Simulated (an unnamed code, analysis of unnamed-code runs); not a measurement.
**Ni adatom (on top) on monolayer CdBr2**

Question: how strongly does the Ni adatom (on top) bind to monolayer CdBr2, in which spin state, and does it put states into the gap? Model: a cell of 27 host atoms with 1 Ni put in, with vacuum above and below.

Main program and level: unnamed code; plane-wave PAW DFT, PBE; supercells relaxed in a periodic cell with vacuum, the primitive cell and the final single points with the Coulomb interaction cut along the normal.

The database entry behind the starting cell has ideal inner coordinates that were not refined, so it need not match the best structure at ambient conditions.

## 1. The structure

The cell holds 28 atoms: 9 Cd, 18 Br and 1 Ni. Its edges and angles: a = 12.183 Å, b = 12.183 Å, c = 38.000 Å, α = 90.0°, β = 90.0°, γ = 120.0°. It derives from CdBr2 (CdBr2 monolayer (from R-3m)), repeated 3×3×1. Vacuum lies along c. Nearest the centre at fractional (0.444, 0.556, 0.604): Ni28 at 0.00 Å, Br15 at 2.39 Å, Cd16 at 4.60 Å, Cd4 at 4.60 Å, Cd13 at 4.60 Å, Br6 at 4.71 Å, Br18 at 4.71 Å, Br3 at 4.71 Å.

Structure file:

```xyz
28
Lattice="12.1830 0.0000 0.0000 -6.0915 10.5508 0.0000 0.0000 0.0000 38.0000" Properties=species:S:1:pos:R:3
Cd    2.0305    1.1723   19.0000
Br    0.0000    0.0000   17.4321
Br    0.0000    2.3446   20.5679
Cd    0.0000    4.6892   19.0000
Br   -2.0305    3.5169   17.4321
Br   -2.0305    5.8616   20.5679
Cd   -2.0305    8.2062   19.0000
Br   -4.0610    7.0339   17.4321
Br   -4.0610    9.3785   20.5679
Cd    6.0915    1.1723   19.0000
Br    4.0610    0.0000   17.4321
Br    4.0610    2.3446   20.5679
Cd    4.0610    4.6892   19.0000
Br    2.0305    3.5169   17.4321
Br    2.0305    5.8616   20.5679
Cd    2.0305    8.2062   19.0000
Br    0.0000    7.0339   17.4321
Br    0.0000    9.3785   20.5679
Cd   10.1525    1.1723   19.0000
Br    8.1220    0.0000   17.4321
Br    8.1220    2.3446   20.5679
Cd    8.1220    4.6892   19.0000
Br    6.0915    3.5169   17.4321
Br    6.0915    5.8616   20.5679
Cd    6.0915    8.2062   19.0000
Br    4.0610    7.0339   17.4321
Br    4.0610    9.3785   20.5679
Ni    2.0305    5.8616   22.9558
```

The cell's shortest repeat is 12.2 Å.

## 2. The perfect sheet

One layer is cut from the bulk crystal and relaxed, atoms and in-plane cell, with the Coulomb interaction cut along the normal so that the layer doesn't feel its images.

File cell/input.yaml:

```yaml
crystal:
  lattice:
    - [3.95, 0.0, 0.0]
    - [-1.975, 3.4208, 0.0]
    - [0.0, 0.0, 27.111667]
  atoms:
    - { symbol: Cd, position: [0.6666667, 0.3333333, 0.5] }
    - { symbol: Br, position: [0.0, 0.0, 0.4426139] }
    - { symbol: Br, position: [0.3333333, 0.6666667, 0.5573861] }
  periodic: [true, true, false]
basis:
  ecutwfc: 420
  xc_grid: 2
hamiltonian:
  xc: pbe
kpoints:
  mp_grid: { grid: [10, 10, 1] }
scf:
  occupations: { method: fermi_dirac, width: 0.02 }
  max_iter: 100
relax:
  f_tol: 0.005
  max_steps: 60
  cell: {}
output:
  forces: true
checkpoint:
  write: "../cell.run"
  compress: false
  write_wavefunctions: false
  write_every: 100000
```

Run with:

```bash
> dft run input.yaml --threads 4 --pin off --max-ram 10362MiB --backend cpu --events-out ev --progress --plain --runs-dir out
```

Numbers of over 12 decimals in the logs are rounded to 6 here.

Output:

```text
[... repeated set-up lines and file paths are left out, and long positions are rounded to six places ...]
Warning: crystal.periodic: the lattice vector that does not repeat stood 0.000° off the slab's normal, 27.112 Å along it as the deck builds it. [...]
crystal.periodic: the lattice vector that does not repeat stood 0.000° off the slab's normal, 27.112 Å along it as the deck builds it. [...]
Engine: dft, x86_64-unknown-linux-gnu
Pseudopotentials: kind: paw
Pseudopotential: Cd, paw, valence charge 20, recommended cutoff 420 eV (normal), Cd.paw
Pseudopotential: Br, paw, valence charge 7, recommended cutoff 420 eV (normal), Br.paw
Functional definition: PBE
  parameter kappa = 0.804
  parameter beta = 0.066725
  exchange = pbe_x(kappa = kappa, mu = beta*pi^2/3)
  correlation = pbe_c(beta = beta)
Crystal: 3 atoms, lattice volume = 405.680 Å³
Basis set: ecut = 420 eV, 7973 PW (Γ), exchange–correlation on 54×54×432 points (8 copies of the dense FFT grid, shifted against one another)
Bands: 21, of which v1, the nominal top of the filled ones, is band 17 counted from 1 (16 counted from 0)
Symmetry: 12 space group operations
Space group: P-3m1 (ITA 164), of the structure as read, at distance tolerance 7.4e-5 Å
k-points: 14 of 100
Non-local potential: Cd, projectors of the file, l = 0: 3, l = 1: 2, l = 2: 2, l = 3: 1
Non-local potential: Br, projectors of the file, l = 0: 2, l = 1: 2, l = 2: 2
PAW form: soft (Blöchl's): semilocal exchange-correlation on the pseudo side does not see the compensation charge
PAW one-centre angular grid: Cd, 590 points (default); XC on 64 Gauss nodes
PAW one-centre angular grid: Br, 110 points (default); XC on 64 Gauss nodes
Initial density: superposition of atomic densities (neutral atoms: chi_scale 0, normalization atom), corrected by the library's trained network
Initial wavefunctions: pseudopotential atomic-orbital guess
Functional: x = pbe(κ = 0.804, μ = 0.219515), c = pbe(β = 0.066725)
SCF iter   1: F=—  HF=-13823.415173 eV  |F-HF|=—  |Δ(HF+E_count)|=         —  Δρ=3.07e-4  dr2=4.48e-4  ethr=1.77e-3  ⟨swp⟩=17.1  Hψ=2628  notcnv=0
preconditioner: auto → none  [insulator: Δε(μ)=3.427 eV  Ē_g=11.936 eV  σ=0.020 eV  W_gap=1.00  n_scr=16 (ndim 8)  ℏωp=9.4 eV  f_vac=0.773  D(μ)=0.00/eV (n_scr^D=0)  ε∞_Penn≈1.6]
SCF iter   2: F=—  HF=-13823.417429 eV  |F-HF|=—  |Δ(HF+E_count)|=   2.26e-3  Δρ=2.29e-4  dr2=2.56e-4  ethr=1.32e-6  ⟨swp⟩=4.9  Hψ=1275  notcnv=0
SCF iter   3: F=—  HF=-13823.417520 eV  |F-HF|=—  |Δ(HF+E_count)|=   9.02e-5  Δρ=8.50e-5  dr2=3.57e-5  ethr=7.53e-7  ⟨swp⟩=3.4  Hψ=558  notcnv=0
SCF iter   4: F=—  HF=-13823.417714 eV  |F-HF|=—  |Δ(HF+E_count)|=   1.94e-4  Δρ=4.06e-5  dr2=3.66e-6  ethr=1.05e-7  ⟨swp⟩=3.5  Hψ=646  notcnv=0
[...]
relax step   2: F+E_penalty+E_count = -13823.44105405 eV  Δ(F+E_penalty+E_count) = -2.332e-2 eV  max|allowed force component| = 2.929e-1 eV/Å  Δτ_max = 0.1009 Å  P = -0.017 N/m  Ω = 415.340 Å³  energy of the carried Pulay correction = -3.521e-4 eV  fix = [c, alpha, beta]  reactions: c -0.000 N/m  (6 SCF iters, dr2 threshold 3.00e-7 eV, accepted)
[...]
relax step   5: F+E_penalty+E_count = -13823.46664860 eV  Δ(F+E_penalty+E_count) = -3.161e-4 eV  max|allowed force component| = 2.198e-3 eV/Å  Δτ_max = 0.0027 Å  P = +0.019 N/m  Ω = 428.802 Å³  energy of the carried Pulay correction = -8.206e-4 eV  fix = [c, alpha, beta]  reactions: c +0.000 N/m  (5 SCF iters, dr2 threshold 3.28e-8 eV, accepted)
[...]
relax step   6: F+E_penalty+E_count = -13823.46735716 eV  Δ(F+E_penalty+E_count) = -7.086e-4 eV  max|allowed force component| = 2.263e-3 eV/Å  Δτ_max = 0.0000 Å  P = +0.014 N/m  Ω = 428.802 Å³  fix = [c, alpha, beta]  reactions: c +0.000 N/m  stress off target by 1.37e-2 N/m on what of the cell is left free  SCF on the basis re-selected at this cell (its energy is not comparable with the rows above)  (6 SCF iters)
basis re-selected at this cell: Δ(F+E_penalty+E_count) = -7.086e-4 eV, ΔP = -0.006 N/m vs the last step (what re-selecting the basis moved, of the pressure what is left beyond the Pulay correction that the steps carried, after the strain that the cell walked [...]
SCF converged after 6 iterations
Free energy (F): -13823.467357 eV
Harris-Foulkes:  -13823.467357 eV  (|F-HF|=3.40e-10)
Internal energy: -13823.467357 eV  (E = F + TS)
E sigma→0 (E₀):  -13823.467357 eV
Fermi energy:    -5.657935 eV
--- Per-component energies (eV) ---
  E_band       = -953.474207
  E_kinetic    = 769.783522
  E_local      = -49758.781411  (includes V_loc(G=0)·N_el)
  E_nonlocal   = 175.552495
  E_hartree    = 24426.217823
  E_xc         = -703.879221
  E_vxc        = -426.330391  (∫ρ·V_xc dr)
  E_paw        = -8578.368437  (= ΣΔE_a)
  E_vpaw       = -566.133768  (= ΣTr[D̂ρ^β])
  E_aug_tail   = 0.000014  (compensation charges beyond the density's cutoff)
  E_ewald      = 19846.007857
  E_smearing   = -0.000000  (= −TS)
  E_closure    = 0.000000  (closes the sum)
  Σ components = -13823.467357   (vs F -13823.467357, Δ=0.00e0)
--- Forces (eV/Å), atoms counted from 1 ---
  atom   1  Cd     0.00000000     0.00000000     0.00000000
  atom   2  Br     0.00000000     0.00000000     0.00226289
  atom   3  Br    -0.00000000    -0.00000000    -0.00226289
  max |Σ_I F_I| component: 4.34e-19 eV/Å
--- 2D stress c σ (N/m, compression-positive) ---
        0.013727      -0.000000      -0.000000
       -0.000000       0.013727      -0.000000
       -0.000000      -0.000000       0.000000
  P = ½ c Tr σ = 0.0137 N/m
--- Relaxed structure (5 steps of the walk, 5 accepted, 1 SCFs on fresh bases) ---
  F+E_penalty+E_count = -13823.46735716 eV   max|allowed force component| = 2.263e-3 eV/Å   (the final SCF, on the basis selected at the relaxed cell)
  cell:  # Å, volume = 428.8021 Å³
    - [4.061007, 0, 0]
    - [-2.030503, 3.516935, 0]
    - [0, 0, 30.023331]
  atoms:
    - { symbol: Cd, position: [0.666667, 0.333333, 0.451510] }
    - { symbol: Br, position: [-3.3823216819318545e-19, 0, 0.399288] }
    - { symbol: Br, position: [0.333333, 0.666667, 0.503732] }
```

The job ended after 7 s (4 threads of Intel Xeon 6975P-C (Granite Rapids), shared host; peak memory 0.83 GiB).

The in-plane vectors went from 3.950 and 3.950 Å, as in the bulk, to 4.061 and 4.061 Å; the layer is 3.14 Å thick between its outer atoms.

## 3. Does the sheet stay flat and symmetric?

The defect-free supercell is relaxed from atoms displaced by 0.08 Å at random. A buckling or a charge-density wave of the sheet itself would otherwise be counted to the defect.

File pristine.relax/input.yaml:

```yaml
crystal:
  lattice:
    - [12.1830202138, 0.0, 0.0]
    - [-6.0915101069, 10.550805, 0.0]
    - [0.0, 0.0, 15.0]
  atoms:
    - { symbol: Cd, position: [0.2222222222, 0.1111111111, 0.5] }
    - { symbol: Br, position: [0.0, 0.0, 0.3954755597] }
    - { symbol: Br, position: [0.1111111111, 0.2222222222, 0.6045244403] }
    - { symbol: Cd, position: [0.2222222222, 0.4444444444, 0.5] }
[... 17 atom lines left out ...]
    - { symbol: Cd, position: [0.8888888889, 0.4444444444, 0.5] }
    - { symbol: Br, position: [0.6666666667, 0.3333333333, 0.3954755597] }
    - { symbol: Br, position: [0.7777777778, 0.5555555556, 0.6045244403] }
    - { symbol: Cd, position: [0.8888888889, 0.7777777778, 0.5] }
    - { symbol: Br, position: [0.6666666667, 0.6666666667, 0.3954755597] }
    - { symbol: Br, position: [0.7777777778, 0.8888888889, 0.6045244403] }
basis:
  ecutwfc: 420
  xc_grid: 2
hamiltonian:
  xc: pbe
kpoints:
  mp_grid: { grid: [2, 2, 1] }
scf:
  occupations: { method: fermi_dirac, width: 0.01 }
  max_iter: 100
output:
  forces: true
relax:
  f_tol: 0.015
  max_steps: 100
  random_displacement: { amplitude: 0.08, seed: 3244 }
```

Output:

```text
[...]
Crystal: 27 atoms, lattice volume = 1928.110 Å³
Basis set: ecut = 420 eV, 37689 PW (Γ), exchange–correlation on 180×180×216 points (8 copies of the dense FFT grid, shifted against one another)
Bands: 184, of which v1, the nominal top of the filled ones, is band 153 counted from 1 (152 counted from 0)
Symmetry: 1 space group operations
k-points: 4
[...]
SCF iter   1: F=—  HF=-124410.952299 eV  |F-HF|=—  |Δ(HF+E_count)|=         —  Δρ=4.03e-4  dr2=2.69e-3  ethr=1.77e-3  ⟨swp⟩=9.5  Hψ=3439  notcnv=0  defer=42
[...]
SCF iter   6: F=-124410.982233 eV  HF=-124410.982233 eV  |F-HF|=3.35e-7  |Δ(HF+E_count)|=   4.39e-7  Δρ=5.28e-6  dr2=7.26e-7  ethr=1.60e-9  ⟨swp⟩=3.0  Hψ=2589  notcnv=0
SCF 1 converged in 6 iterations: F = -124410.982233 eV  dr2 = 7.26e-7
[...]
- { symbol: Cd, position: [0.222071, 0.444577, 0.499713] }
    - { symbol: Br, position: [-0.000266, 0.332647, 0.395486] }
    - { symbol: Br, position: [0.110930, 0.555459, 0.604530] }
    - { symbol: Cd, position: [0.221870, 0.778002, 0.500457] }
    - { symbol: Br, position: [-0.000128, 0.666443, 0.395333] }
    - { symbol: Br, position: [0.110307, 0.888939, 0.604080] }
    - { symbol: Cd, position: [0.554969, 0.111320, 0.498951] }
    - { symbol: Br, position: [0.332586, -0.000354, 0.394704] }
    - { symbol: Br, position: [0.443727, 0.221905, 0.604074] }
    - { symbol: Cd, position: [0.555125, 0.444085, 0.499989] }
[...]
- { symbol: Cd, position: [0.555379, 0.778309, 0.499219] }
[...]
- { symbol: Cd, position: [0.888417, 0.110544, 0.500673] }
[...]
- { symbol: Cd, position: [0.888897, 0.444184, 0.499664] }
    - { symbol: Br, position: [0.666739, 0.333534, 0.394980] }
    - { symbol: Br, position: [0.777620, 0.555375, 0.604092] }
    - { symbol: Cd, position: [0.888204, 0.777345, 0.499099] }
    - { symbol: Br, position: [0.665847, 0.666189, 0.395030] }
    - { symbol: Br, position: [0.777024, 0.888135, 0.604388] }
[key lines of the parts left out:]
SCF converged after 2 iterations
Free energy (F): -124411.202674 eV
Fermi energy:    -1.074315 eV
```

Wall time 29 s (4 threads); peak memory 5.8 GiB.

At a 2×2×1 Γ-centred mesh the symmetric supercell lies within 1 meV an atom of the primitive cell's dense mesh.

It returns to the energy of the symmetric cell, so the symmetric sheet is kept as the host.

## 4. Band edges against the vacuum level

With the interaction cut along the normal, the potential far from the sheet is the zero of energy, so band edges and defect states of different cells share one scale, as long as a cell has no dipole along the normal.

File host/input.yaml:

```yaml
crystal:
  lattice:
    - [4.0610067379, 0.0, 0.0]
    - [-2.030503369, 3.516935, 0.0]
    - [0.0, 0.0, 38.0]
  atoms:
    - { symbol: Cd, position: [0.6666666667, 0.3333333333, 0.5] }
    - { symbol: Br, position: [0.0, 0.0, 0.4587403525] }
    - { symbol: Br, position: [0.3333333333, 0.6666666667, 0.5412596475] }
  periodic: [true, true, false]
basis:
  ecutwfc: 420
  xc_grid: 2
hamiltonian:
  xc: pbe
kpoints:
  mp_grid: { grid: [6, 6, 1] }
  band_path: { path: [VBM, CBM], npoints: 1 }
scf:
  occupations: { method: fixed }
  max_iter: 100
output:
  forces: true
  eigenvalues: true
  write_potential: true
  volumetric_format: npy
```

Output:

```text
[...]
Crystal: 3 atoms, lattice volume = 542.727 Å³
Basis set: ecut = 420 eV, 10591 PW (Γ), exchange–correlation on 60×60×512 points (8 copies of the dense FFT grid, shifted against one another)
Bands: 21, of which v1, the nominal top of the filled ones, is band 17 counted from 1 (16 counted from 0)
Symmetry: 12 space group operations
[...]
k-points: 7 of 36
[...]
SCF iter   1: F=—  HF=-13823.464950 eV  |F-HF|=—  |Δ(HF+E_count)|=         —  Δρ=2.41e-4  dr2=2.24e-4  ethr=1.77e-3  ⟨swp⟩=9.0  Hψ=966  notcnv=0  defer=14
[...]
SCF iter   6: F=-13823.467043 eV  HF=-13823.467043 eV  |F-HF|=9.75e-9  |Δ(HF+E_count)|=   1.43e-8  Δρ=3.03e-6  dr2=3.73e-8  ethr=2.94e-10  ⟨swp⟩=30.6  Hψ=2073  notcnv=0
SCF 1 converged in 6 iterations: F = -13823.467043 eV  dr2 = 3.73e-8
[...]
NSCF: frozen V_eff on 7 k-points
[...]
SCF converged after 6 iterations
Free energy (F): -13823.467043 eV
[...]
Internal energy: -13823.467043 eV  (E = F + TS)
E sigma→0 (E₀):  -13823.467043 eV
Fermi energy:    -7.299647 eV
[...]
--- Forces (eV/Å), atoms counted from 1 ---
  atom   1  Cd    -0.00000000     0.00000000     0.00000000
  atom   2  Br     0.00000000     0.00000000     0.00227543
  atom   3  Br    -0.00000000    -0.00000000    -0.00227543
  max |Σ_I F_I| component: 1.85e-17 eV/Å
--- Band table (eV; the first three rows and the last of 7) ---
[...]
[... further k-points left out ...]
  ° read free of the cell's end (the report's vacuum.weakly_bound_levels)
```

Wall time 2.4 s (4 threads); peak memory 0.86 GiB.

The band edges were searched for over the zone, on the density of this mesh. The valence top lies 7.30 eV and the conduction bottom 4.06 eV below the vacuum level: a gap of 3.24 eV.

[end of part 1 of 3]

[Logs are printed without paths, hosts, clocks, repeated set-up lines and the standing remarks that a program may print on its own settings, such as how far it seeks lower states.]

[Hosts, paths, dates, database ids (printed as entryN), source tags and the programs' standing remarks are cut or masked in the printed files.]

[Maps of the electrostatic potential energy from the unnamed code leave out the sawtooth potential of an applied field or a dipole correction, so their vacuum need not be flat.]
